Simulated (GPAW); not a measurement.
**Near-edge structure at the O K edge of Ca3GeO (Pm-3m)**

Aim: the dependence of the O K near-edge features of Ca3GeO (Pm-3m) on volume.

Method: X-ray absorption from dipole matrix elements to empty bands, plane-wave PAW LDA, in GPAW 26.7.0.

Most raw output is cut from this account.

### Step 1. The starting structure

It takes space group Pm-3m (No. 221, cubic). Conventional cell: a = 4.728 Å, b = 4.728 Å, c = 4.728 Å, α = 90.00°, β = 90.00°, γ = 90.00°. Ge has 12 Ca at 3.34 Å nearest. Ca has 2 O at 2.36 Å nearest. Nearest to O lie 6 Ca at 2.36 Å. Farther neighbours and most contacts between anions are not listed.

As a file:

```xyz
5
Lattice="4.7280 0.0000 0.0000 0.0000 4.7280 0.0000 0.0000 0.0000 4.7280" Properties=species:S:1:pos:R:3 pbc="T T T"
Ge    0.0000    0.0000    0.0000
Ca    2.3640    0.0000    2.3640
Ca    0.0000    2.3640    2.3640
Ca    2.3640    2.3640    0.0000
O     2.3640    2.3640    2.3640
```

### Step 2. Ground state of the crystal

A plain self-consistent run shows whether there is a gap, which decides the set-up of the core-hole run.

Input file scf.py:

```python
import numpy as np
from ase import Atoms
from ase.parallel import parprint, paropen
from gpaw import GPAW, PW, FermiDirac, Mixer, MixerDif, setup_paths
from gpaw.test import gen
setup_paths.insert(0, '.')
gen('O', name='nch1s', xcname='LDA', corehole=(1, 0, 0), write_xml=True)
from gpaw.mpi import world
world.barrier()

atoms = Atoms('GeCa3O',
    cell=[[4.728, 0, 0],
     [0, 4.728, 0],
     [0, 0, 4.728]],
    scaled_positions=[[0, 0, 0],
     [0.5, 0, 0.5],
     [0, 0.5, 0.5],
     [0.5, 0.5, 0],
     [0.5, 0.5, 0.5]],
    pbc=True)
atoms.calc = calc = GPAW(legacy_gpaw=True, mode=PW(500), xc='LDA', setups={4: 'nch1s'},
    kpts={'size': (5, 5, 5), 'gamma': True}, occupations=FermiDirac(0.05),
    charge=0, mixer=Mixer(0.1, 5, 50), maxiter=150,
    convergence={'density': 0.0001}, txt='scf.txt')
energy = atoms.get_potential_energy() + calc.get_reference_energy()
ef = calc.get_fermi_level()
out = dict(energy=energy, fermi=ef, forces=atoms.get_forces().tolist())
parprint(f'all-electron energy {energy:.4f} eV, Fermi level {ef:.4f} eV')
ev = np.array([[calc.get_eigenvalues(k, s) for k in range(len(calc.get_ibz_k_points()))] for s in range(calc.get_number_of_spins())])
out['homo'], out['lumo'], out['counts'] = ev[ev < ef].max(), ev[ev > ef].min(), sorted(set((ev < ef).sum((0, 2)).tolist()))
out['filled'] = (ev[:, 0] < ef).sum(1).tolist()
import json
with paropen('out.json', 'w') as f:
    json.dump(out, f)
```

Command:

```console
OMP_NUM_THREADS=1 mpirun -n 2 gpaw python scf.py
```

It took 11 s on 2 MPI ranks of Arm Neoverse V1, shared host; peak memory 0.19 GiB.

The mesh shows no gap, so the system is treated as a metal and the core electron is put at the Fermi level (neutral cell).

### Step 3. Supercell without a hole, the energy reference

The photon energy needs a difference of total energies, so the cell and mesh of the coming hole run are first run without a hole.

Changes to scf.py since step 2:

```diff
@@ -10,14 +10,19 @@
 
-atoms = Atoms('GeCa3O',
-    cell=[[4.728, 0, 0],
-     [0, 4.728, 0],
-     [0, 0, 4.728]],
+atoms = Atoms('Ge2Ca6O2',
+    cell=[[4.728, 0, 4.728],
+     [0, 4.728, 4.728],
+     [-4.728, 0, 4.728]],
     scaled_positions=[[0, 0, 0],
      [0.5, 0, 0.5],
+     [0.5, 0, 0],
+     [0, 0, 0.5],
+     [0, 0.5, 0],
+     [0.5, 0.5, 0.5],
      [0, 0.5, 0.5],
      [0.5, 0.5, 0],
-     [0.5, 0.5, 0.5]],
+     [0.25, 0.5, 0.75],
+     [0.75, 0.5, 0.25]],
     pbc=True)
-atoms.calc = calc = GPAW(legacy_gpaw=True, mode=PW(500), xc='LDA', setups={4: 'nch1s'},
-    kpts={'size': (5, 5, 5), 'gamma': True}, occupations=FermiDirac(0.05),
+atoms.calc = calc = GPAW(legacy_gpaw=True, mode=PW(500), xc='LDA', setups={8: 'nch1s'},
+    kpts={'size': (4, 4, 4), 'gamma': True}, occupations=FermiDirac(0.1),
     charge=0, mixer=Mixer(0.1, 5, 50), maxiter=150,
```

It took 48 s on 2 MPI ranks; peak memory 0.27 GiB; 95 s of CPU time.

Reference energy: -228942.075 eV with the cores included.

### Step 4. Spectrum with XCH, O atom 5

The holes are 6.7 Å apart. In GPAW the data set carries the hole's charge, so charge=0 means a charged cell and charge=-1 a neutral one. The excited electron is kept in the cell, where it fills the lowest empty states and screens the hole. After the field has converged, empty bands are computed with the density fixed and the dipole matrix elements are summed.

The absorber has 6 Ca at 2.36 Å (octahedral, site symmetry m-3m).

Input file xas.py:

```python
import numpy as np
from ase import Atoms
from ase.parallel import parprint, paropen
from gpaw import GPAW, PW, FermiDirac, Mixer, MixerDif, setup_paths
from gpaw.test import gen
setup_paths.insert(0, '.')
gen('O', name='fch1s', xcname='LDA', corehole=(1, 0, 1), write_xml=True)
from gpaw.mpi import world
world.barrier()

atoms = Atoms('Ge2Ca6O2',
    cell=[[4.728, 0, 4.728],
     [0, 4.728, 4.728],
     [-4.728, 0, 4.728]],
    scaled_positions=[[0, 0, 0],
     [0.5, 0, 0.5],
     [0.5, 0, 0],
     [0, 0, 0.5],
     [0, 0.5, 0],
     [0.5, 0.5, 0.5],
     [0, 0.5, 0.5],
     [0.5, 0.5, 0],
     [0.25, 0.5, 0.75],
     [0.75, 0.5, 0.25]],
    pbc=True)
atoms.calc = calc = GPAW(legacy_gpaw=True, mode=PW(500), xc='LDA', setups={8: 'fch1s'},
    kpts={'size': (4, 4, 4), 'gamma': True}, occupations=FermiDirac(0.1),
    charge=-1, mixer=Mixer(0.1, 5, 50), maxiter=150,
    convergence={'density': 0.0001}, txt='scf.txt')
energy = atoms.get_potential_energy() + calc.get_reference_energy()
ef = calc.get_fermi_level()
out = dict(energy=energy, fermi=ef, forces=atoms.get_forces().tolist())
parprint(f'all-electron energy {energy:.4f} eV, Fermi level {ef:.4f} eV')
ev = np.array([[calc.get_eigenvalues(k, s) for k in range(len(calc.get_ibz_k_points()))] for s in range(calc.get_number_of_spins())])
out['homo'], out['lumo'], out['counts'] = ev[ev < ef].max(), ev[ev > ef].min(), sorted(set((ev < ef).sum((0, 2)).tolist()))
out['filled'] = (ev[:, 0] < ef).sum(1).tolist()

from ase.units import Ha
from gpaw.xas import dipole_matrix_elements
nb = int(calc.get_number_of_electrons() / 2) + 128
top, nb = nb, nb + 8 + nb // 12
nscf = calc.fixed_density(kpts={'size': (5, 5, 5), 'gamma': True}, nbands=nb,
    convergence={'bands': top, 'eigenstates': 1e-5}, maxiter=60, txt='nscf.txt')
cell = atoms.cell.array
ops = [cell.T @ U.T @ np.linalg.inv(cell.T) for U in nscf.wfs.kd.symmetry.op_scc]
E = np.arange(-6, 34, 0.1)
fwhm = np.interp(E, [4, 25], [0.9, 3.5])
Y, X, zero, highest = 0, 0, 1e9, 1e9
for spin in range(nscf.get_number_of_spins()):
    wfs = nscf.wfs
    A = dipole_matrix_elements(wfs.setups[8])
    eps = np.zeros((wfs.kd.nibzkpts, nb))
    d = np.zeros((3, A.shape[1], wfs.kd.nibzkpts, nb), complex)
    for kpt in wfs.kpt_u:
        if kpt.s == spin and 8 in kpt.P_ani:
            eps[kpt.k] = kpt.eps_n * Ha
            d[:, :, kpt.k] = (kpt.weight * wfs.nspins / 2) ** 0.5 * np.inner(A, kpt.P_ani[8])
    world.sum(eps)
    world.sum(d)
    T = np.einsum('amkn,bmkn->abkn', d, d.conj()).real
    T = sum(np.einsum('ai,ijkn,bj->abkn', R, T, R) for R in ops) / len(ops)
    empty = eps > ef
    zero, highest = min(zero, eps[empty].min()), min(highest, eps[:, top - 1].min())
    lines = [(eps, T, empty)] if spin == 0 else lines + [(eps, T, empty)]
for eps, T, empty in lines:
    f = np.einsum('aakn->akn', T).reshape(3, -1)
    x = eps.ravel() - zero
    w = np.interp(x, E, fwhm) / 2.35482
    g = np.exp(-0.5 * ((E[:, None] - x) / w) ** 2) / (w * (2 * np.pi) ** 0.5)
    Y = Y + (f * empty.ravel()) @ g.T
    X = X + (f * ~empty.ravel()) @ g.T
out.update(E=E.round(2).tolist(), xas=Y.tolist(), xes=X.tolist(), zero=zero, valid=highest - zero, nk=len(eps), nb=nb)
for i in range(0, len(E), 10):
    parprint(f'{E[i]:7.2f}', *(f'{v:10.3e}' for v in Y[:, i]))
import json
with paropen('out.json', 'w') as f:
    json.dump(out, f)
```

Command:

```console
OMP_NUM_THREADS=1 mpirun -n 2 gpaw python xas.py
```

Wall time 4.3 min (2 MPI ranks); peak memory 0.44 GiB; 8.6 min of CPU time.

The O K spectrum, O atom 5, excited-electron core hole (neutral cell) (energy from the lowest empty level; intensity scaled to a mean of 1 over the first 20 eV):

| E (eV) | intensity |
| --- | --- |
| -2.0 | 0.00 |
| -1.4 | 0.00 |
| -0.8 | 0.02 |
| -0.2 | 0.37 |
| 0.4 | 1.56 |
| 1.0 | 1.90 |
| 1.6 | 1.45 |
| 2.2 | 1.05 |
| 2.8 | 0.87 |
| 3.4 | 2.00 |
| 4.0 | 2.89 |
| 4.6 | 2.24 |
| 5.2 | 1.44 |
| 5.8 | 0.66 |
| 6.4 | 0.95 |
| 7.0 | 1.17 |
| 7.6 | 0.73 |
| 8.2 | 0.34 |
| 8.8 | 0.27 |
| 9.4 | 0.36 |
| 10.0 | 0.46 |
| 10.6 | 0.54 |
| 11.2 | 0.62 |
| 11.8 | 0.69 |
| 12.4 | 0.78 |
| 13.0 | 0.90 |
| 13.6 | 1.00 |
| 14.2 | 1.01 |
| 14.8 | 0.95 |
| 15.4 | 0.86 |
| 16.0 | 0.78 |
| 16.6 | 0.73 |
| 17.2 | 0.71 |
| 17.8 | 0.72 |
| 18.4 | 0.74 |
| 19.0 | 0.81 |
| 19.6 | 0.91 |
| 20.2 | 1.01 |
| 20.8 | 1.08 |
| 21.4 | 1.09 |
| 22.0 | 1.07 |
| 22.6 | 1.05 |
| 23.2 | 1.03 |
| 23.8 | 1.00 |
| 24.4 | 0.95 |
| 25.0 | 0.90 |
| 25.6 | 0.87 |
| 26.2 | 0.85 |
| 26.8 | 0.85 |

Main maxima below 24 eV (height): 0.8 eV (1.95), 3.9 eV (2.90), 6.9 eV (1.19), 14.0 eV (1.01) and 21.2 eV (1.09). A K edge sees empty p states on the absorber.

The total-energy difference is 535.36 eV. One term is added: -8.83 eV, since the hole is spin-paired here and a spin-polarised one costs that much less in the free atom (computed apart). The photon energy is then 526.53 eV. The functional leaves an error in such absolute values: in the free atom LDA prices this hole 4.1 eV below PBE (computed apart), and PBE is itself good to a few eV.

### Step 5. Supercell without a hole, the energy reference

The cell changes for the next run, so it gets a reference energy of its own.

The cell differs from the one that the last finished run ended in (a 6.686 → 6.550 Å, b 6.686 → 6.550 Å, c 6.686 → 6.550 Å).

Changes to scf.py since step 3:

```diff
@@ -11,5 +11,5 @@
 atoms = Atoms('Ge2Ca6O2',
-    cell=[[4.728, 0, 4.728],
-     [0, 4.728, 4.728],
-     [-4.728, 0, 4.728]],
+    cell=[[4.63148312, 0, 4.63148312],
+     [0, 4.63148312, 4.63148312],
+     [-4.63148312, 0, 4.63148312]],
     scaled_positions=[[0, 0, 0],
```

Command:

```console
OMP_NUM_THREADS=1 mpirun -n 2 gpaw python scf.py
```

The job ended after 46 s (2 MPI ranks; peak memory 0.27 GiB).

Reference energy: -228942.275 eV with the cores included.

### Step 6. Spectrum with XCH, O atom 5

Shorter bonds are expected to push antibonding states and scattering resonances up, and longer ones down; the cell is scaled to test that.

Changed against the first core-hole run: volume scale from 1 to 0.94.

Changes to xas.py since step 4:

```diff
@@ -11,5 +11,5 @@
 atoms = Atoms('Ge2Ca6O2',
-    cell=[[4.728, 0, 4.728],
-     [0, 4.728, 4.728],
-     [-4.728, 0, 4.728]],
+    cell=[[4.63148312, 0, 4.63148312],
+     [0, 4.63148312, 4.63148312],
+     [-4.63148312, 0, 4.63148312]],
     scaled_positions=[[0, 0, 0],
@@ -39,5 +39,5 @@
 from gpaw.xas import dipole_matrix_elements
-nb = int(calc.get_number_of_electrons() / 2) + 128
+nb = int(calc.get_number_of_electrons() / 2) + 121
 top, nb = nb, nb + 8 + nb // 12
-nscf = calc.fixed_density(kpts={'size': (5, 5, 5), 'gamma': True}, nbands=nb,
+nscf = calc.fixed_density(kpts={'size': (6, 6, 6), 'gamma': True}, nbands=nb,
     convergence={'bands': top, 'eigenstates': 1e-5}, maxiter=60, txt='nscf.txt')
```

Command:

```console
OMP_NUM_THREADS=1 mpirun -n 2 gpaw python xas.py
```

It took 4.8 min on 2 MPI ranks; peak memory 0.48 GiB.

| E (eV) | first run | this run |
| --- | --- | --- |
| -2.0 | 0.00 | 0.00 |
| -1.0 | 0.00 | 0.00 |
| 0.0 | 0.71 | 0.54 |
| 1.0 | 1.90 | 1.90 |
| 2.0 | 1.22 | 1.24 |
| 3.0 | 1.10 | 0.80 |
| 4.0 | 2.89 | 2.74 |
| 5.0 | 1.77 | 2.17 |
| 6.0 | 0.66 | 0.83 |
| 7.0 | 1.17 | 0.99 |
| 8.0 | 0.43 | 0.89 |
| 9.0 | 0.29 | 0.31 |
| 10.0 | 0.46 | 0.37 |
| 11.0 | 0.59 | 0.52 |
| 12.0 | 0.71 | 0.61 |
| 13.0 | 0.90 | 0.72 |
| 14.0 | 1.01 | 0.92 |
| 15.0 | 0.92 | 1.00 |
| 16.0 | 0.78 | 0.90 |
| 17.0 | 0.71 | 0.78 |
| 18.0 | 0.72 | 0.73 |
| 19.0 | 0.81 | 0.75 |
| 20.0 | 0.98 | 0.84 |
| 21.0 | 1.08 | 1.00 |
| 22.0 | 1.07 | 1.09 |
| 23.0 | 1.04 | 1.08 |
| 24.0 | 0.98 | 1.05 |
| 25.0 | 0.90 | 1.00 |
| 26.0 | 0.86 | 0.93 |

This run also has another mesh (6×6×6 against 5×5×5), so the 20 % r.m.s. difference can't be laid on the changed setting alone. The highest intensity below 16 eV goes from 3.9 eV (2.90) to 4.2 eV (2.90).

The photon energy of the zero moves by +0.04 eV.

### Step 7. Supercell without a hole, the energy reference

The cell differs from the one that the last finished run ended in (a 6.550 → 6.619 Å, b 6.550 → 6.619 Å, c 6.550 → 6.619 Å).

Changes to scf.py since step 5:

```diff
@@ -11,5 +11,5 @@
 atoms = Atoms('Ge2Ca6O2',
-    cell=[[4.63148312, 0, 4.63148312],
-     [0, 4.63148312, 4.63148312],
-     [-4.63148312, 0, 4.63148312]],
+    cell=[[4.68023916, 0, 4.68023916],
+     [0, 4.68023916, 4.68023916],
+     [-4.68023916, 0, 4.68023916]],
     scaled_positions=[[0, 0, 0],
```

Command:

```console
OMP_NUM_THREADS=1 mpirun -n 2 gpaw python scf.py
```

It took 41 s on 2 MPI ranks; peak memory 0.27 GiB; 82 s of CPU time.

Reference energy: -228942.213 eV with the cores included.

### Step 8. Spectrum with XCH, O atom 5

Changed against the first core-hole run: volume scale from 1 to 0.97.

Changes to xas.py since step 6:

```diff
@@ -11,5 +11,5 @@
 atoms = Atoms('Ge2Ca6O2',
-    cell=[[4.63148312, 0, 4.63148312],
-     [0, 4.63148312, 4.63148312],
-     [-4.63148312, 0, 4.63148312]],
+    cell=[[4.68023916, 0, 4.68023916],
+     [0, 4.68023916, 4.68023916],
+     [-4.68023916, 0, 4.68023916]],
     scaled_positions=[[0, 0, 0],
@@ -39,5 +39,5 @@
 from gpaw.xas import dipole_matrix_elements
-nb = int(calc.get_number_of_electrons() / 2) + 121
+nb = int(calc.get_number_of_electrons() / 2) + 125
 top, nb = nb, nb + 8 + nb // 12
-nscf = calc.fixed_density(kpts={'size': (6, 6, 6), 'gamma': True}, nbands=nb,
+nscf = calc.fixed_density(kpts={'size': (5, 5, 5), 'gamma': True}, nbands=nb,
     convergence={'bands': top, 'eigenstates': 1e-5}, maxiter=60, txt='nscf.txt')
```

Command:

```console
OMP_NUM_THREADS=1 mpirun -n 2 gpaw python xas.py
```

Wall time 4.3 min (2 MPI ranks); peak memory 0.43 GiB.

| E (eV) | first run | this run |
| --- | --- | --- |
| -2.0 | 0.00 | 0.00 |
| -1.0 | 0.00 | 0.00 |
| 0.0 | 0.71 | 0.77 |
| 1.0 | 1.90 | 1.86 |
| 2.0 | 1.22 | 1.21 |
| 3.0 | 1.10 | 1.00 |
| 4.0 | 2.89 | 2.92 |
| 5.0 | 1.77 | 1.93 |
| 6.0 | 0.66 | 0.62 |
| 7.0 | 1.17 | 1.18 |
| 8.0 | 0.43 | 0.58 |
| 9.0 | 0.29 | 0.27 |
| 10.0 | 0.46 | 0.43 |
| 11.0 | 0.59 | 0.56 |
| 12.0 | 0.71 | 0.67 |
| 13.0 | 0.90 | 0.82 |
| 14.0 | 1.01 | 1.00 |
| 15.0 | 0.92 | 0.96 |
| 16.0 | 0.78 | 0.83 |
| 17.0 | 0.71 | 0.74 |
| 18.0 | 0.72 | 0.72 |
| 19.0 | 0.81 | 0.77 |
| 20.0 | 0.98 | 0.92 |
| 21.0 | 1.08 | 1.06 |
| 22.0 | 1.07 | 1.09 |
| 23.0 | 1.04 | 1.06 |
| 24.0 | 0.98 | 1.02 |
| 25.0 | 0.90 | 0.94 |
| 26.0 | 0.86 | 0.88 |
| 27.0 | 0.84 | 0.86 |

Against the first run the r.m.s. difference is 6 %. The highest intensity below 16 eV goes from 3.9 eV (2.90) to 4.0 eV (2.92).

The photon energy of the zero moves by +0.02 eV.

### Step 9. Supercell without a hole, the energy reference

The cell differs from the one that the last finished run ended in (a 6.619 → 6.818 Å, b 6.619 → 6.818 Å, c 6.619 → 6.818 Å).

Changes to scf.py since step 7:

```diff
@@ -11,5 +11,5 @@
 atoms = Atoms('Ge2Ca6O2',
-    cell=[[4.68023916, 0, 4.68023916],
-     [0, 4.68023916, 4.68023916],
-     [-4.68023916, 0, 4.68023916]],
+    cell=[[4.82072942, 0, 4.82072942],
+     [0, 4.82072942, 4.82072942],
+     [-4.82072942, 0, 4.82072942]],
     scaled_positions=[[0, 0, 0],
```

Command:

```console
OMP_NUM_THREADS=1 mpirun -n 2 gpaw python scf.py
```

The job ended after 49 s (2 MPI ranks; peak memory 0.28 GiB; 97 s of CPU time).

Reference energy: -228941.633 eV with the cores included.

### Step 10. Spectrum with XCH, O atom 5

Changed against the first core-hole run: volume scale from 1 to 1.06.

Changes to xas.py since step 8:

```diff
@@ -11,5 +11,5 @@
 atoms = Atoms('Ge2Ca6O2',
-    cell=[[4.68023916, 0, 4.68023916],
-     [0, 4.68023916, 4.68023916],
-     [-4.68023916, 0, 4.68023916]],
+    cell=[[4.82072942, 0, 4.82072942],
+     [0, 4.82072942, 4.82072942],
+     [-4.82072942, 0, 4.82072942]],
     scaled_positions=[[0, 0, 0],
@@ -39,3 +39,3 @@
 from gpaw.xas import dipole_matrix_elements
-nb = int(calc.get_number_of_electrons() / 2) + 125
+nb = int(calc.get_number_of_electrons() / 2) + 136
 top, nb = nb, nb + 8 + nb // 12
```

Command:

```console
OMP_NUM_THREADS=1 mpirun -n 2 gpaw python xas.py
```

Run time: 5.7 min. Hardware: 2 MPI ranks; peak memory 0.46 GiB; 11 min of CPU time.

| E (eV) | first run | this run |
| --- | --- | --- |
| -2.0 | 0.00 | 0.00 |
| -1.0 | 0.00 | 0.01 |
| 0.0 | 0.71 | 0.88 |
| 1.0 | 1.90 | 1.89 |
| 2.0 | 1.22 | 1.09 |
| 3.0 | 1.10 | 1.61 |
| 4.0 | 2.89 | 2.63 |
| 5.0 | 1.77 | 1.12 |
| 6.0 | 0.66 | 1.02 |
| 7.0 | 1.17 | 0.80 |
| 8.0 | 0.43 | 0.25 |
| 9.0 | 0.29 | 0.37 |
| 10.0 | 0.46 | 0.53 |
| 11.0 | 0.59 | 0.68 |
| 12.0 | 0.71 | 0.86 |
| 13.0 | 0.90 | 1.02 |
| 14.0 | 1.01 | 0.95 |
| 15.0 | 0.92 | 0.79 |
| 16.0 | 0.78 | 0.70 |
| 17.0 | 0.71 | 0.69 |
| 18.0 | 0.72 | 0.77 |
| 19.0 | 0.81 | 0.95 |
| 20.0 | 0.98 | 1.07 |
| 21.0 | 1.08 | 1.06 |
| 22.0 | 1.07 | 1.02 |
| 23.0 | 1.04 | 0.97 |
| 24.0 | 0.98 | 0.88 |
| 25.0 | 0.90 | 0.84 |
| 26.0 | 0.86 | 0.82 |
| 27.0 | 0.84 | 0.80 |

Against the first run the r.m.s. difference is 18 %. A shift of -0.2 eV leaves 10 %. The highest intensity below 16 eV goes from 3.9 eV (2.90) to 3.7 eV (2.86).

The photon energy of the zero moves by -0.06 eV.

### Step 11. The volumes side by side

| volume | nearest distance (Å) | shift of the zero (eV) | maximum 1 (eV above own zero) | maximum 2 (eV above own zero) | maximum 3 (eV above own zero) | maximum 4 (eV above own zero) |
| --- | --- | --- | --- | --- | --- | --- |
| 0.94 | 2.316 | +0.04 | 0.9 | 4.2 | 7.4 | 22.3 |
| 0.97 | 2.340 | +0.02 | 0.8 | 4.0 | 7.1 | 21.7 |
| 1 | 2.364 | +0.00 | 0.8 | 3.9 | 6.9 | 21.2 |
| 1.06 | 2.410 | -0.06 | 0.7 | 3.7 | 6.4 | 20.3 |

The curves, each shifted by its zero's change so that they share one photon-energy axis, counted from the zero at V × 1:

| E (eV) | V × 0.94 | V × 0.97 | V × 1 | V × 1.06 |
| --- | --- | --- | --- | --- |
| -2.0 | 0.00 | 0.00 | 0.00 | 0.00 |
| -1.0 | 0.00 | 0.00 | 0.00 | 0.01 |
| 0.0 | 0.47 | 0.72 | 0.71 | 1.02 |
| 1.0 | 1.90 | 1.87 | 1.90 | 1.85 |
| 2.0 | 1.26 | 1.22 | 1.22 | 1.03 |
| 3.0 | 0.78 | 0.97 | 1.10 | 1.76 |
| 4.0 | 2.66 | 2.91 | 2.89 | 2.56 |
| 5.0 | 2.21 | 1.95 | 1.77 | 1.02 |
| 6.0 | 0.89 | 0.63 | 0.66 | 1.07 |
| 7.0 | 0.95 | 1.17 | 1.17 | 0.74 |
| 8.0 | 0.92 | 0.60 | 0.43 | 0.25 |
| 9.0 | 0.32 | 0.27 | 0.29 | 0.39 |
| 10.0 | 0.37 | 0.43 | 0.46 | 0.54 |
| 11.0 | 0.51 | 0.56 | 0.59 | 0.69 |
| 12.0 | 0.61 | 0.66 | 0.71 | 0.87 |
| 13.0 | 0.71 | 0.82 | 0.90 | 1.02 |
| 14.0 | 0.91 | 0.99 | 1.01 | 0.94 |
| 15.0 | 1.00 | 0.97 | 0.92 | 0.79 |
| 16.0 | 0.90 | 0.83 | 0.78 | 0.70 |
| 17.0 | 0.78 | 0.74 | 0.71 | 0.69 |
| 18.0 | 0.73 | 0.72 | 0.72 | 0.78 |
| 19.0 | 0.74 | 0.77 | 0.81 | 0.96 |
| 20.0 | 0.83 | 0.92 | 0.98 | 1.07 |
| 21.0 | 0.99 | 1.06 | 1.08 | 1.05 |
| 22.0 | 1.09 | 1.09 | 1.07 | 1.02 |
| 23.0 | 1.08 | 1.06 | 1.04 | 0.96 |
| 24.0 | 1.05 | 1.02 | 0.98 | 0.88 |
| 25.0 | 1.01 | 0.95 | 0.90 | 0.83 |
| 26.0 | 0.93 | 0.88 | 0.86 | 0.82 |

### Step 12. Summary of results

```
absorber and edge                               : O K, atom 5 of the ground-state input (counted from 1)
surroundings                                    : 6 Ca at 2.36 Å (octahedral, site symmetry m-3m)
highest intensity below 16 eV                   : 3.9 eV above the zero, height 2.90
photon energy of the zero, with the added terms : 526.5 eV (raw 535.4 eV; LDA puts this hole about 4 eV below PBE, itself good to a few eV)
```

In words: From V × 0.94 to V × 1.06 the nearest distance grows by 0.095 Å and the zero moves by -0.10 eV. Above their own zero, the maxima move from 0.9 to 0.7 eV, from 4.2 to 3.7 eV, from 7.4 to 6.4 eV and from 22.3 to 20.3 eV. The one highest in energy moves most, in the direction that the rule ΔE·R² ≈ constant for scattering resonances gives. The meshes differ between volumes, which adds to the changes. The O K edge of atom 5, with 6 Ca at 2.36 Å (octahedral, site symmetry m-3m), has its highest intensity of the first 16 eV at 3.9 eV above the zero, near 530 eV in photon energy (LDA puts this hole about 4 eV below PBE, itself good to a few eV), 2.9 times the mean level of the first 20 eV (Gaussian full width 0.9 eV up to 4 eV, rising linearly to 3.5 eV at 25 eV). The unit cell's mesh shows no gap over 0.35 eV. That is right for a metallic compound; for a small-gap or correlated insulator it would be the fault of the functional or of the assumed magnetic order, and the hole would be screened too well. The mesh is coarse (0.27 Å⁻¹ between points), so small maxima may be mesh ripples. The structure is a published determination, not relaxed.

[Logs are printed without paths, hosts, clocks, repeated set-up lines and the standing remarks that a program may print on its own settings, such as how far it seeks lower states.]

[Hosts, paths, dates, database ids (printed as entryN), source tags and the programs' standing remarks are cut or masked in the printed files.]

[Lists of maxima count a maximum above −3 eV only where it reaches 4 % of the highest in the window and stands out from its surroundings by 2 % of it (1.5 % where it reaches 55 %); shoulders and weaker maxima are passed over, and of the rest the first, up to two pre-edge ones and the few strongest are named.]
